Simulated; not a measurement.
# Phonons of AlAu (Pm-3m) against volume, part 2 of 2

Aim: how the phonons of AlAu (Pm-3m) shift with volume, and the thermal expansion that follows.

DFT PBEsol, scalar-relativistic, plane waves, PAW; PAW set soft_1.

So far, highest frequency on the path or at a solved wavevector (cm⁻¹): step 2 (phonons on a q mesh) 283; step 4 (phonons at the other volume, volume ratio 0.97) 302.

## (5) Relaxing at another volume, volume ratio 1.03

The volume is scaled by 1.03 and held; symmetry leaves nothing to relax, so this is a single point. The modes can then be followed against volume.

input.yaml

```yaml
crystal:
  lattice:
    - [3.2088416365, 0.0, 0.0]
    - [0.0, 3.2088416365, 0.0]
    - [0.0, 0.0, 3.2088416365]
  atoms:
    - { symbol: Al, position: [0.0, 0.0, 0.0] }
    - { symbol: Au, position: [0.5, 0.5, 0.5] }
kpoints:
  mp_grid: { grid: [16, 16, 16] }
hamiltonian:
  xc: pbesol
  pseudopotentials: { kind: paw, paw: { folder: soft_1 }, xc_functional: pbe }
scf:
  occupations: { method: methfessel_paxton, width: 0.2 }
output:
  forces: true
  stress: true
  eigenvalues: true
```

The run is started by

```
$ dft run input.yaml --threads 4 --pin off --max-ram 10240MiB --backend cpu --events-out ev --progress --plain --runs-dir out
```

Numbers of over 12 decimals in the logs are rounded to 6 here.

The log of the run:

```text
[...]
Crystal: 2 atoms, lattice volume = 33.040 Å³
Basis set: ecut = 420 eV, 619 PW (Γ), exchange–correlation on 48×48×48 points (8 copies of the dense FFT grid, shifted against one another)
Bands: 15, of which v1, the nominal top of the filled ones, is band 11 counted from 1 (10 counted from 0)
Symmetry: 48 space group operations
[...]
k-points: 165 of 4096
[...]
--- Band table (eV; the first three rows and the last of 165) ---
  k-point 0: bands = [... 7 lower, 10.5975, 10.5975, 10.5975, 18.1551, 18.1551, 18.1551, 22.1193, 22.7221]
  k-point 1: bands = [... 7 lower, 10.5561, 10.5561, 10.6019, 17.6199, 18.2563, 18.2563, 22.3243, 22.6525]
  k-point 2: bands = [... 7 lower, 10.4420, 10.4420, 10.6143, 16.5099, 18.5501, 18.5501, 22.4570, 22.4882]
  k-point 164: bands = [... 7 lower, 11.5027, 11.5027, 14.9363, 16.1918, 16.1918, 16.1918, 17.4949, 18.9746]
[key lines of the parts left out:]
SCF converged after 7 iterations
Free energy (F): -13533.948235 eV
Fermi energy:    15.361758 eV
P = ⅓ Tr σ = -3.4941 GPa (-34.941 kbar)
```

It took 0.79 s on 4 threads of Intel Xeon 6975P-C (Granite Rapids), shared host; peak memory 0.41 GiB; 2.5 s of CPU time.

This step gave:

```
pressure        : -3.494 GPa
volume per atom : 16.52 Å³
```

The run ends at a pressure of -3.49 GPa.

## (6) Phonons at the other volume, volume ratio 1.03

The phonons are repeated at this volume on the same k and q meshes.

Changes to input.yaml since step 5:

```diff
@@ -16,4 +16,11 @@
 output:
-  forces: true
-  stress: true
   eigenvalues: true
+phonons:
+  method: dfpt
+  qmesh: [4, 4, 4]
+  temperatures: { t_max: 1000, t_step: 50 }
+  qpath:
+    path:
+      - [[0.0, 0.0, 0.0], [0.0, 0.5, 0.0], [0.5, 0.5, 0.0], [0.0, 0.0, 0.0], [0.5, 0.5, 0.5], [0.0, 0.5, 0.0]]
+      - [[0.5, 0.5, 0.5], [0.5, 0.5, 0.0]]
+    npoints: 10
```

The log of the run:

```text
[...]
Crystal: 2 atoms, lattice volume = 33.040 Å³
Basis set: ecut = 420 eV, 619 PW (Γ), exchange–correlation on 48×48×48 points (8 copies of the dense FFT grid, shifted against one another)
Bands: 15, of which v1, the nominal top of the filled ones, is band 11 counted from 1 (10 counted from 0)
Symmetry: 48 space group operations
k-points: 165 of 4096
[...]
k-point 164: bands = [... 7 lower, 11.5027, 11.5027, 14.9363, 16.1918, 16.1918, 16.1918, 17.4949, 18.9746]
[...]
ASR residual: 1.082e-4 → 0.000e0 eV/Å²; symmetrization residual: 3.793e-7 eV/Å²
  ASR residual per site (eV/Å²): 4.58e-6 1.08e-4
  Γ frequencies (cm⁻¹): 0.00 0.00 0.00 138.99 138.99 138.99
--- Phonons (arbitrary-q DFPT): 10 irreducible q on the 4×4×4 mesh ---
[...]
interpolated dispersion: 62 rows × 6 modes
[...]
[key lines of the parts left out:]
SCF converged after 8 iterations
Free energy (F): -13533.948235 eV
Fermi energy:    15.361760 eV
```

Wall time 3.6 min (4 threads); peak memory 2.6 GiB.

Numbers from this step:

```
sum-rule residual before enforcement                    : 1.08e-4 eV/Å²
lowest frequency on the path                            : -40.61 cm⁻¹
highest frequency on the path or at a solved wavevector : 265.7 cm⁻¹
highest optical mode at the zone centre (no LO-TO term) : 139.0 cm⁻¹
lowest optical zone-centre mode                         : 139.0 cm⁻¹
lowest mode on the q mesh (acoustic modes at Γ apart)   : -40.61 cm⁻¹
```

The highest optical mode at the zone centre (no LO-TO term) is 139.0 cm⁻¹, -19.2 cm⁻¹ against the base run.

## (7) Grüneisen parameters

The Grüneisen parameter of a mode is minus the logarithmic change of its frequency with volume, −d ln ω / d ln V; weighted by heat capacity it gives the expansion.

This step gave:

| Quantity | Value |
| --- | --- |
| bulk modulus | 128.7 GPa |

The phonon branches at the labelled points (cm⁻¹):

```
    point  branch 1  branch 2  branch 3  branch 4  branch 5  branch 6
        Γ         0         0         0       158       158       158
  halfway        23        23        65       171       171       225
        X        31        31        80       178       178       283
  halfway        20        49        49       172       212       256
        M       -42       -42       -23       164       235       235
  halfway       -11        26        69       173       201       240
        Γ         0         0         0       158       158       158
  halfway        39        39        49       200       200       231
        R        69        69        69       220       220       220
  halfway        32        35        55       201       207       238
        X        31        31        80       178       178       283
jump to R        69        69        69       220       220       220
  halfway        37        37        58       197       227       227
        M       -42       -42       -23       164       235       235
```

The same for volume x 0.97:

```
point  branch 1  branch 2  branch 3  branch 4  branch 5  branch 6
    Γ         0         0         0       177       177       177
    X        39        39        89       198       198       302
    M       -44       -44         5       182       254       254
    Γ         0         0         0       177       177       177
    R        76        76        76       236       236       236
    X        39        39        89       198       198       302
    R        76        76        76       236       236       236
    M       -44       -44         5       182       254       254
```

The same for volume x 1.03:

```
point  branch 1  branch 2  branch 3  branch 4  branch 5  branch 6
    Γ         0         0         0       139       139       139
    X        22        22        71       160       160       266
    M       -41       -41       -32       145       216       216
    Γ         0         0         0       139       139       139
    R        63        63        63       204       204       204
    X        22        22        71       160       160       266
    R        63        63        63       204       204       204
    M       -41       -41       -32       145       216       216
```

The first set of phonon branches as a text plot (rows in cm⁻¹):

```
    294 |
    280 |      ***                                      **
    265 |     *   **                                  **
    251 |           *     ***                        *
    237 |    *       *****   *          *          **         ***
    222 |   *       **   **   *        * **********       ****
    208 |          *       *** *     **  ***      ****     **
    193 |  *      *           *     *  **            **      *
    179 |    *******       *** **    **                ***    *
    165 |****       *******   *******                          **
    150 |
    136 |
    121 |
    107 |
     93 |
     78 |     ****                                      **
     64 |   **    **      ******     **     ********  **  ****
     49 |  *      **            *   *  ******     * ***     *
     35 | *    **** *    *         *   *****       *******   **
     21 |* ****    * *    ********   **                        *
      6 |**         **           ** *
     -8 |            *   * **** ** *
    -23 |             *** *    *                              * *
    -37 |             ****                                     **
         Γ      X      M          Γ            R        X|R     M
```

## (8) Results

```
bulk modulus : 129 GPa
```

**Reading.** No expansion is given, because modes are imaginary at one volume or more. The highest optical mode at Γ goes from 177 to 139 cm⁻¹ as the cell grows, a Grüneisen parameter of 4.06. Branches are matched by rank, so values near crossings are rough. With no gap, or one that is small against the smearing, the frequencies hang on the k mesh and the smearing, most of all near Kohn anomalies. Spin-orbit coupling is left out, which can matter for the heavy elements here. The PAW files were made for PBE and serve the other functionals too.

[Logs are printed without paths, hosts, clocks, repeated set-up lines and the standing remarks that a program may print on its own settings, such as how far it seeks lower states.]

[Hosts, paths, dates, database ids (printed as entryN), source tags and the programs' standing remarks are cut or masked in the printed files.]
